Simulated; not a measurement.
**Heat carried by phonons in BaO (Fm-3m)**

Aim: the lattice thermal conductivity of BaO against temperature, and which phonons carry it.

What experiment has found for this phase:
- thermal conductivity 2.3 W/m/K near room temperature (given in “Combining the AFLOW GIBBS and Elastic Libraries to efficiently and robustly screen thermo-mechanical properties of solids”, 2017, arXiv:1611.05714)
- thermal conductivity 2.3 W/m/K near room temperature (given in “Predicting the lattice thermal conductivity of solids by solving the Boltzmann transport equation: AFLOW - AAPL an automated, accurate and efficient framework”, 2017, arXiv:1611.05481)

Method: DFT LDA, scalar-relativistic, plane waves, PAW, in the first sound run; inputs show where later runs differ.

The database entry behind the starting cell differs from later determinations by our own check (about 0.7 % short), so it need not match the best structure at ambient conditions.

## 1. Set-up

The structure is cubic, space group Fm-3m (No. 225). Conventional cell: a = 5.500 Å, b = 5.500 Å, c = 5.500 Å, α = 90.00°, β = 90.00°, γ = 90.00°. Ba has 6 O at 2.75 Å nearest. Nearest to O lie 6 Ba at 2.75 Å. Farther neighbours and most contacts between anions are not listed.

## 2. A first coarse run

Before spending time, one coarse run tells the gap and the pressure of the starting cell.

Contents of input.yaml:

```yaml
crystal:
  lattice:
    - [0.0, 2.75, 2.75]
    - [2.75, 0.0, 2.75]
    - [2.75, 2.75, 0.0]
  atoms:
    - { symbol: Ba, position: [0.0, 0.0, 0.0] }
    - { symbol: O, position: [0.5, 0.5, 0.5] }
kpoints:
  mp_grid: { grid: [6, 6, 6] }
hamiltonian:
  xc: lda
scf:
  occupations: { method: gaussian, width: 0.1 }
output:
  forces: true
  stress: true
  eigenvalues: true
```

Command:

```bash
$ dft run input.yaml --threads 16 --pin off --max-ram 30720MiB --backend cpu --events-out ev --progress --plain --runs-dir out
```

Numbers of over 12 decimals in the logs are rounded to 6 here.

Log:

```text
Engine: dft, aarch64-unknown-linux-gnu
Pseudopotentials: kind: paw
Pseudopotential: Ba, paw, valence charge 10, recommended cutoff 420 eV (normal), Ba.paw
Pseudopotential: O, paw, valence charge 6, recommended cutoff 420 eV (normal), O.paw
Functional definition: SPW92
  exchange = slater_x
  correlation = pw_c
Crystal: 2 atoms, lattice volume = 41.594 Å³
Basis set: ecut = 420 eV, 869 PW (Γ)
Bands: 12, of which v1, the nominal top of the filled ones, is band 8 counted from 1 (7 counted from 0)
Symmetry: 48 space group operations
Space group: Fm-3m (ITA 225), of the structure as read, at distance tolerance 3.5e-5 Å
k-points: 16 of 216
Non-local potential: Ba, projectors of the file, l = 0: 3, l = 1: 2, l = 2: 2, l = 3: 2
Non-local potential: O, projectors of the file, l = 0: 2, l = 1: 2, l = 2: 1
PAW form: soft (Blöchl's): semilocal exchange-correlation on the pseudo side does not see the compensation charge
PAW frozen core: Ba, regenerated for the run's functional, and the local potential with it (the file was generated under x = pbe(κ = 0.804, μ = 0.219515), c = pbe(β = 0.066725))
PAW frozen core: O, regenerated for the run's functional, and the local potential with it (the file was generated under x = pbe(κ = 0.804, μ = 0.219515), c = pbe(β = 0.066725))
PAW one-centre angular grid: Ba, 194 points (default); XC on 64 Gauss nodes
PAW one-centre angular grid: O, 110 points (default); XC on 64 Gauss nodes
Initial density: superposition of atomic densities (neutral atoms: chi_scale 0, normalization atom), corrected by the library's trained network
Initial wavefunctions: pseudopotential atomic-orbital guess
Functional: x = slater, c = lda
SCF iter   1: F=—  HF=-6337.609120 eV  |F-HF|=—  |Δ(HF+E_count)|=         —  Δρ=1.44e-2  dr2=9.47e-2  ethr=1.77e-3  ⟨swp⟩=7.6  Hψ=1506  notcnv=0
preconditioner: auto → none  [insulator: Δε(μ)=1.575 eV  Ē_g=13.089 eV  σ=0.100 eV  W_gap=1.00  n_scr=14 (ndim 8)  ℏωp=21.5 eV  f_vac=0.000  D(μ)=0.00/eV (n_scr^D=0)  ε∞_Penn≈3.7]
SCF iter   2: F=—  HF=-6337.588525 eV  |F-HF|=—  |Δ(HF+E_count)|=   2.06e-2  Δρ=3.08e-3  dr2=4.63e-3  ethr=5.92e-4  ⟨swp⟩=2.4  Hψ=408  notcnv=0
SCF iter   3: F=—  HF=-6337.587663 eV  |F-HF|=—  |Δ(HF+E_count)|=   8.63e-4  Δρ=7.92e-4  dr2=9.85e-5  ethr=2.89e-5  ⟨swp⟩=2.0  Hψ=229  notcnv=0
SCF iter   4: F=—  HF=-6337.587639 eV  |F-HF|=—  |Δ(HF+E_count)|=   2.34e-5  Δρ=1.69e-4  dr2=1.09e-5  ethr=6.16e-7  ⟨swp⟩=2.0  Hψ=245  notcnv=0
iter 5 did not close the SCF: its close was put off for the readings that it lacked (scf_convergence_deferred on its scf_iter line)
SCF iter   5: F=-6337.587637 eV  HF=-6337.587637 eV  |F-HF|=1.74e-8  |Δ(HF+E_count)|=   2.21e-6  Δρ=1.04e-5  dr2=2.81e-8  ethr=6.84e-8  ⟨swp⟩=2.0  Hψ=264  notcnv=0
SCF iter   6: F=-6337.587637 eV  HF=-6337.587637 eV  |F-HF|=9.99e-9  |Δ(HF+E_count)|=   1.12e-9  Δρ=5.15e-6  dr2=1.13e-8  ethr=1.76e-10  ⟨swp⟩=3.6  Hψ=963  notcnv=0
SCF 1 converged in 6 iterations: F = -6337.587637 eV  dr2 = 1.13e-8
  greatest PAW one-centre occupation: 0.956 electrons in one spin orbital (limit 2), on the Ba atom at site 0 (counted from 0), in its partial waves of l = 0
SCF converged after 6 iterations
Free energy (F): -6337.587637 eV
Harris-Foulkes:  -6337.587637 eV  (|F-HF|=9.99e-9)
Internal energy: -6337.587637 eV  (E = F + TS)
E sigma→0 (E₀):  -6337.587637 eV
Fermi energy:    9.400663 eV
--- Per-component energies (eV) ---
  E_band       = -15.473321
  E_kinetic    = 343.881365
  E_local      = -554.709132  (includes V_loc(G=0)·N_el)
  E_nonlocal   = 110.042551
  E_hartree    = 195.755656
  E_xc         = -241.179270
  E_vxc        = -231.392898  (∫ρ·V_xc dr)
  E_paw        = -5204.325703  (= ΣΔE_a)
  E_vpaw       = -74.806701  (= ΣTr[D̂ρ^β])
  E_aug_tail   = 0.002448  (compensation charges beyond the density's cutoff)
  E_ewald      = -987.434990
  E_core_change = 0.379437  (= ΣΔE_core)
  E_smearing   = -0.000000  (= −TS)
  E_closure    = 0.000000  (closes the sum)
  Σ components = -6337.587637   (vs F -6337.587637, Δ=0.00e0)
--- Forces (eV/Å), atoms counted from 1 ---
  atom   1  Ba     0.00000000    -0.00000000    -0.00000000
  atom   2  O      0.00000000    -0.00000000    -0.00000000
  max |Σ_I F_I| component: 3.48e-29 eV/Å
--- Stress (GPa, compression-positive) ---
       -2.866977      -0.000000       0.000000
        0.000000      -2.866977       0.000000
       -0.000000       0.000000      -2.866977
  P = ⅓ Tr σ = -2.8670 GPa (-28.670 kbar)
--- Band table (eV; the first three rows and the last of 16) ---
  k-point 0: bands = [... 4 lower, -1.6661, 7.9576, 7.9576, 7.9576, 11.9328, 13.1557, 13.1557, 13.1557]
  k-point 1: bands = [... 4 lower, -1.6991, 7.4282, 7.6471, 7.6471, 12.7356, 13.1369, 13.6307, 13.6307]
  k-point 2: bands = [... 4 lower, -1.7629, 6.6589, 7.1163, 7.1163, 12.9497, 14.8312, 14.8312, 15.1498]
  k-point 15: bands = [... 4 lower, -1.8767, 7.2945, 8.1854, 8.3532, 11.5864, 14.4357, 15.2944, 17.7579]
```

The job ended after 0.47 s (16 threads of Arm Neoverse N1, shared host; peak memory 0.33 GiB).

Numbers from this step:

```
pressure          : -2.867 GPa
gap on the k-mesh : 1.827 eV
volume per atom   : 20.80 Å³
```

The start is under -2.9 GPa at this level and looks like an insulator or semiconductor on this mesh.

## 3. Relaxation

Phonons are second derivatives about a minimum, so cell and atoms are relaxed first, inside the symmetry of the start.

input.yaml, the sections that differ from step 2:

```yaml
kpoints:
  mp_grid: { grid: [8, 8, 8] }
scf:
  occupations: { method: gaussian, width: 0.02 }
output:
  forces: true
  stress: true
  eigenvalues: true
  write_density: true
  write_potential: true
  elf: true
  volumetric_format: npy
relax:
  adjacent_minimum: "off"
  f_tol: 0.005
  max_steps: 80
  cell: { stress_tol: 0.05 }
# crystal, hamiltonian: as in step 2
```

Log:

```text
[...]
Crystal: 2 atoms, lattice volume = 41.594 Å³
Basis set: ecut = 420 eV, 869 PW (Γ)
Bands: 12, of which v1, the nominal top of the filled ones, is band 8 counted from 1 (7 counted from 0)
Symmetry: 48 space group operations
[...]
k-points: 29 of 512
[...]
SCF iter   1: F=—  HF=-6337.609394 eV  |F-HF|=—  |Δ(HF+E_count)|=         —  Δρ=1.46e-2  dr2=9.67e-2  ethr=1.77e-3  ⟨swp⟩=8.8  Hψ=2938  notcnv=0
[...]
SCF iter   6: F=-6337.587885 eV  HF=-6337.587885 eV  |F-HF|=9.86e-9  |Δ(HF+E_count)|=   2.56e-8  Δρ=5.02e-6  dr2=1.10e-8  ethr=6.25e-10  ⟨swp⟩=8.4  Hψ=2203  notcnv=0
SCF 1 converged in 6 iterations: F = -6337.587885 eV  dr2 = 1.10e-8
[...]
relax step   1: F+E_penalty+E_count = -6337.58788527 eV  Δ(F+E_penalty+E_count) = +0.000e0 eV  max|allowed force component| = 1.390e-29 eV/Å  Δτ_max = 0.0000 Å  P = -2.868 GPa  Ω = 41.594 Å³  (6 SCF iters, dr2 threshold 1.00e-7 eV, accepted)
Crystal: 2 atoms, lattice volume = 37.250 Å³
Basis set: ecut = 420 eV, 725 PW (Γ)
[...]
iter 1 solved again at ethr=4.50e-5 eV; its pass at ethr=3.10e-3 eV (dr2=7.20e-3 eV) is discarded
[...]
SCF iter   6: F=-6337.545407 eV  HF=-6337.545407 eV  |F-HF|=6.37e-12  |Δ(HF+E_count)|=  1.44e-10  Δρ=1.89e-7  dr2=5.06e-12  ethr=6.60e-12  ⟨swp⟩=5.7  Hψ=1808  notcnv=0
SCF 2 converged in 6 iterations: F = -6337.545407 eV  dr2 = 5.06e-12
[...]
relax step   2: F+E_penalty+E_count = -6337.54540658 eV  Δ(F+E_penalty+E_count) = +4.248e-2 eV  max|allowed force component| = 9.351e-30 eV/Å  Δτ_max = 0.0000 Å  P = +7.859 GPa  Ω = 37.250 Å³  energy of the carried Pulay correction = +1.145e-2 eV  (6 SCF iters, dr2 threshold 2.00e-7 eV, rejected (line search))
Crystal: 2 atoms, lattice volume = 40.336 Å³
Basis set: ecut = 420 eV, 749 PW (Γ)
[...]
SCF iter   7: F=-6337.604002 eV  HF=-6337.604002 eV  |F-HF|=9.09e-13  |Δ(HF+E_count)|=  1.82e-12  Δρ=4.93e-8  dr2=7.96e-13  ethr=1.00e-12  ⟨swp⟩=5.5  Hψ=1390  notcnv=0
SCF 3 converged in 7 iterations: F = -6337.604002 eV  dr2 = 7.96e-13
relax step   3: F+E_penalty+E_count = -6337.60400195 eV  Δ(F+E_penalty+E_count) = -1.612e-2 eV  max|allowed force component| = 2.616e-29 eV/Å  Δτ_max = 0.0000 Å  P = -0.360 GPa  Ω = 40.336 Å³  energy of the carried Pulay correction = +3.189e-3 eV  (7 SCF iters, accepted)
[...]
relax step   4: F+E_penalty+E_count = -6337.60463621 eV  Δ(F+E_penalty+E_count) = -6.343e-4 eV  max|allowed force component| = 8.710e-30 eV/Å  Δτ_max = 0.0000 Å  P = +0.021 GPa  Ω = 40.162 Å³  energy of the carried Pulay correction = +3.639e-3 eV  (6 SCF iters, dr2 threshold 2.00e-7 eV, accepted)
[...]
relax step   5: F+E_penalty+E_count = -6337.60146194 eV  Δ(F+E_penalty+E_count) = +3.174e-3 eV  max|allowed force component| = 6.442e-30 eV/Å  Δτ_max = 0.0000 Å  P = -0.108 GPa  Ω = 40.162 Å³  stress off target by 1.08e-1 GPa  SCF on the basis re-selected at this cell (its energy is not comparable with the rows above)  (6 SCF iters)
[...]
relax step   6: F+E_penalty+E_count = -6337.60160236 eV  Δ(F+E_penalty+E_count) = -1.404e-4 eV  max|allowed force component| = 8.579e-30 eV/Å  Δτ_max = 0.0000 Å  P = -0.004 GPa  Ω = 40.115 Å³  energy of the carried Pulay correction = +1.237e-4 eV  (6 SCF iters, accepted)
[...]
SCF iter   8: F=-6337.601580 eV  HF=-6337.601580 eV  |F-HF|=2.73e-12  |Δ(HF+E_count)|=  1.82e-12  Δρ=1.05e-8  dr2=4.42e-14  ethr=1.00e-12  ⟨swp⟩=3.1  Hψ=1267  notcnv=0
SCF 7 converged in 8 iterations: F = -6337.601580 eV  dr2 = 4.42e-14
relax step   7: F+E_penalty+E_count = -6337.60157951 eV  Δ(F+E_penalty+E_count) = +2.284e-5 eV  max|allowed force component| = 4.898e-30 eV/Å  Δτ_max = 0.0000 Å  P = -0.006 GPa  Ω = 40.115 Å³  stress off target by 6.46e-3 GPa  SCF on the basis re-selected at this cell (its energy is not comparable with the rows above)  (8 SCF iters)
[...]
SCF converged after 8 iterations
Free energy (F): -6337.601580 eV
[...]
Internal energy: -6337.601580 eV  (E = F + TS)
E sigma→0 (E₀):  -6337.601580 eV
Fermi energy:    9.857302 eV
[...]
--- Stress (GPa, compression-positive) ---
       -0.006464      -0.000000      -0.000000
       -0.000000      -0.006464      -0.000000
       -0.000000      -0.000000      -0.006464
  P = ⅓ Tr σ = -0.0065 GPa (-0.065 kbar)
--- Band table (eV; the first three rows and the last of 29) ---
  k-point 0: bands = [... 4 lower, -1.0844, 8.3717, 8.3717, 8.3717, 12.6120, 13.6469, 13.6469, 13.6469]
  k-point 1: bands = [... 4 lower, -1.1050, 8.0343, 8.1710, 8.1710, 13.2287, 13.4451, 13.9282, 13.9282]
  k-point 2: bands = [... 4 lower, -1.1536, 7.4052, 7.7427, 7.7427, 13.2379, 14.7045, 14.7045, 14.8917]
  k-point 28: bands = [... 4 lower, -1.1424, 7.3782, 8.7447, 8.7447, 13.3937, 13.3937, 16.1633, 18.4343]
--- Relaxed structure (5 steps of the walk, 4 accepted, 2 SCFs on fresh bases) ---
  F+E_penalty+E_count = -6337.60157951 eV   max|allowed force component| = 4.898e-30 eV/Å   (the final SCF, on the basis selected at the relaxed cell)
  cell:  # Å, volume = 40.1147 Å³
    - [0, 2.717009, 2.717009]
    - [2.717009, 0, 2.717009]
    - [2.717009, 2.717009, 0]
  atoms:
    - { symbol: Ba, position: [0, 0, 0] }
    - { symbol: O, position: [0.5, 0.5, 0.5] }
```

Run time: 2.8 s. Hardware: 16 threads; peak memory 0.38 GiB; 20 s of CPU time.

Relaxation path:

| step | energy less that of the first step (eV) | largest force component (eV/Å) | pressure (GPa) | volume (Å³) |
| --- | --- | --- | --- | --- |
| 1 | 0.0000 | 0.0000 | -2.87 | 41.59 |
| 2 | 0.0425 | 0.0000 | 7.86 | 37.25 |
| 3 | -0.0161 | 0.0000 | -0.36 | 40.34 |
| 4 | -0.0168 | 0.0000 | 0.02 | 40.16 |
| 5* | -0.0136 | 0.0000 | -0.11 | 40.16 |
| 6 | -0.0137 | 0.0000 | 0.00 | 40.11 |
| 7* | -0.0137 | 0.0000 | -0.01 | 40.11 |

Relaxation steps marked * repeat the geometry before them on a plane-wave basis chosen anew for their cell, so energy and pressure can jump there. Relaxation step 2 was tried and not accepted.

The run keeps the 48 symmetry operations that it works with, so distortions that break them were not tested.

| conventional cell, symmetrised | before | after | change |
| --- | --- | --- | --- |
| a (Å) | 5.500 | 5.434 | -1.2 % |
| b (Å) | 5.500 | 5.434 | -1.2 % |
| c (Å) | 5.500 | 5.434 | -1.2 % |
| volume (Å³/atom) | 20.80 | 20.06 | -3.6 % |

The relaxed structure:

```xyz
2
Lattice="0.0000 2.7170 2.7170 2.7170 0.0000 2.7170 2.7170 2.7170 0.0000" Properties=species:S:1:pos:R:3 pbc="T T T"
Ba    0.0000    0.0000    0.0000
O     2.7170    2.7170    2.7170
```

Numbers from this step:

```yaml
pressure: -0.006464 GPa
gap_on_the_k_mesh: 1.685 eV
volume_per_atom: 20.06 Å³
```

Electrostatic potential energy in the ac plane of the conventional cell at fractional y = 0.000, with atoms of Ba and O within 0.2 Å of it. With pseudopotentials it is smooth inside the atoms' cores, unlike the true potential.

Ten even steps from '_' (-34 eV) to '@' (13 eV), each cell a mean:
```
____--##@@@@--__..##@@%%++..__
..--++%%@@@@%%**##@@@@@@##==::
++**%%@@@@@@@@@@@@@@@@@@%%##**
@@@@@@@@@@@@%%%%%%%%@@@@@@@@@@
@@@@@@@@%%##++--==**%%@@@@@@@@
--**@@@@%%==..__..--**@@@@%%==
__::@@@@##--______..++%%@@**__
__==@@@@##--______::++%%@@##..
**%%@@@@%%++::..::==##@@@@@@##
@@@@@@@@@@%%**++**##%%@@@@@@@@
%%%%@@@@@@@@@@@@@@@@@@@@@@%%%%
--++##%%@@@@@@@@@@@@@@@@%%**==
__..==%%@@@@**--==%%@@@@**::..
____--##@@%%::____**@@%%++..__
```
Columns run along a (5.4 Å; values clipped at the 3rd and 97th percentile), rows up along c (5.4 Å), edges of the conventional cell, whose origin can differ from the input's. Atoms in or near the plane, at fractional coordinates: Ba at (0.00, 0.00), Ba at (0.50, 0.50), O at (0.50, 0.00), O at (0.00, 0.50).

ELF in the ac plane of the conventional cell at fractional y = 0.000, with atoms of Ba and O within 0.2 Å of it. It is the smooth field of the valence electrons, not physical close to the nuclei.

Ten even steps from '_' (0.04) to '@' (0.84), each cell a mean:
```
..**@@++::##@@##%%@@==::%%%%--
%%@@%%--..++%%@@@@##--..**@@@@
##**==____::------::..__::++##
::..______..------::______....
****--__::**@@@@@@%%==__::++**
@@@@**..==@@@@++##@@##..==%%@@
++@@##::++@@==__..%%%%::++@@##
##@@##::++@@**..--@@%%::==@@%%
@@%%++..--%%@@%%@@@@**..--##%%
----..__..==**####++::__..::--
----..______..::....______::--
@@@@**::__--******++::__==%%@@
++%%@@==..**@@@@@@%%==::##@@##
__++@@++::##@@++##@@==::%%%%..
```
Columns run along a (5.4 Å), rows up along c (5.4 Å), edges of the conventional cell, whose origin can differ from the input's. Atoms in or near the plane, at fractional coordinates: Ba at (0.00, 0.00), Ba at (0.50, 0.50), O at (0.50, 0.00), O at (0.00, 0.50).

Valence density in the ac plane of the conventional cell at fractional y = 0.000, with atoms of Ba and O within 0.2 Å of it. It is the smooth field of the valence electrons, not physical close to the nuclei.

Values in e/Å³, 14 rows by 15 columns, each cell a mean:
```
0.7 1.2 1.1 0.4 0.2 0.7 2.7 5.4 4.2 1.3 0.3 0.3 0.7 1.3 0.9
1.3 1.2 0.6 0.2 0.1 0.3 0.8 1.5 1.2 0.5 0.2 0.2 0.4 1.0 1.3
0.7 0.5 0.2 0.1 0.1 0.1 0.2 0.3 0.3 0.2 0.1 0.1 0.2 0.4 0.6
0.3 0.2 0.1 0.1 0.1 0.1 0.3 0.3 0.3 0.2 0.1 0.1 0.1 0.2 0.2
0.6 0.4 0.2 0.1 0.1 0.4 0.8 1.0 0.9 0.6 0.2 0.1 0.1 0.3 0.5
3.0 1.5 0.4 0.2 0.3 0.9 1.3 1.2 1.3 1.2 0.5 0.2 0.3 0.8 2.4
6.6 3.3 0.7 0.3 0.5 1.1 1.1 0.4 0.7 1.3 0.8 0.3 0.4 1.7 5.4
5.3 2.6 0.6 0.2 0.4 1.1 1.2 0.7 1.0 1.3 0.7 0.3 0.3 1.4 4.3
1.5 0.8 0.3 0.1 0.2 0.7 1.2 1.3 1.3 0.9 0.4 0.2 0.2 0.5 1.2
0.3 0.2 0.1 0.1 0.1 0.2 0.5 0.7 0.6 0.4 0.2 0.1 0.1 0.2 0.3
0.3 0.3 0.1 0.1 0.1 0.1 0.2 0.3 0.2 0.1 0.1 0.1 0.1 0.2 0.3
1.0 0.8 0.4 0.1 0.1 0.2 0.4 0.6 0.5 0.3 0.1 0.1 0.2 0.6 0.9
1.2 1.3 0.9 0.3 0.2 0.4 1.5 3.0 2.3 0.8 0.3 0.2 0.5 1.2 1.3
0.4 1.1 1.1 0.4 0.3 0.8 3.4 6.7 5.3 1.6 0.4 0.3 0.8 1.3 0.7
```
Columns run along a (5.4 Å), rows up along c (5.4 Å), edges of the conventional cell, whose origin can differ from the input's. Atoms in or near the plane, at fractional coordinates: Ba at (0.00, 0.00), Ba at (0.50, 0.50), O at (0.50, 0.00), O at (0.00, 0.50).

The relaxation ends with a pressure of -0.01 GPa.

## 4. Relaxing to small residual forces and stress

The relaxation is repeated with tighter thresholds on force and stress, since phonons are sensitive to what is left; a change of mesh or smearing in the input moves the cell too.

Contents of input.yaml:

```yaml
crystal:
  lattice:
    - [0.0, 2.7170090066, 2.7170090066]
    - [2.7170090066, 0.0, 2.7170090066]
    - [2.7170090066, 2.7170090066, 0.0]
  atoms:
    - { symbol: Ba, position: [0.0, 0.0, 0.0] }
    - { symbol: O, position: [0.5, 0.5, 0.5] }
kpoints:
  mp_grid: { grid: [9, 9, 9] }
hamiltonian:
  xc: lda
scf:
  occupations: { method: fixed }
output:
  forces: true
  stress: true
  eigenvalues: true
relax:
  adjacent_minimum: "off"
  f_tol: 0.001
  max_steps: 60
  cell: { stress_tol: 0.01 }
```

Log:

```text
[...]
Crystal: 2 atoms, lattice volume = 40.115 Å³
Basis set: ecut = 420 eV, 749 PW (Γ)
Bands: 12, of which v1, the nominal top of the filled ones, is band 8 counted from 1 (7 counted from 0)
Symmetry: 48 space group operations
[...]
k-points: 35 of 729
[...]
k-point 34: bands = [... 4 lower, -1.1641, 7.3916, 8.6161, 8.6924, 12.9381, 13.9963, 16.2477, 18.2098]
--- Relaxed structure (1 steps of the walk, 1 accepted, 1 SCFs on fresh bases) ---
[...]
cell:  # Å, volume = 40.1147 Å³
    - [0.0, 2.7170090066, 2.7170090066]
    - [2.7170090066, 0.0, 2.7170090066]
    - [2.7170090066, 2.7170090066, 0.0]
  atoms:
    - { symbol: Ba, position: [0.0, 0.0, 0.0] }
    - { symbol: O, position: [0.5, 0.5, 0.5] }
[key lines of the parts left out:]
SCF converged after 7 iterations
Free energy (F): -6337.601581 eV
Fermi energy:    8.977085 eV
P = ⅓ Tr σ = -0.0066 GPa (-0.066 kbar)
```

Run time: 1 s. Hardware: 16 threads; peak memory 0.36 GiB; 6.9 s of CPU time.

Little changed from the start: no atom moved by 0.005 Å and no cell edge by 0.1 %.

Numbers from this step:

```yaml
pressure: -0.006598 GPa
gap_on_the_k_mesh: 1.774 eV
```

The residual pressure is -0.0066 GPa, small enough for phonons.

(Part 1 of 2 ends here.)

[Logs are printed without paths, hosts, clocks, repeated set-up lines and the standing remarks that a program may print on its own settings, such as how far it seeks lower states.]

[Hosts, paths, dates, database ids (printed as entryN), source tags and the programs' standing remarks are cut or masked in the printed files.]

[A step with changed settings may run another functional than the one named; its input shows which.]
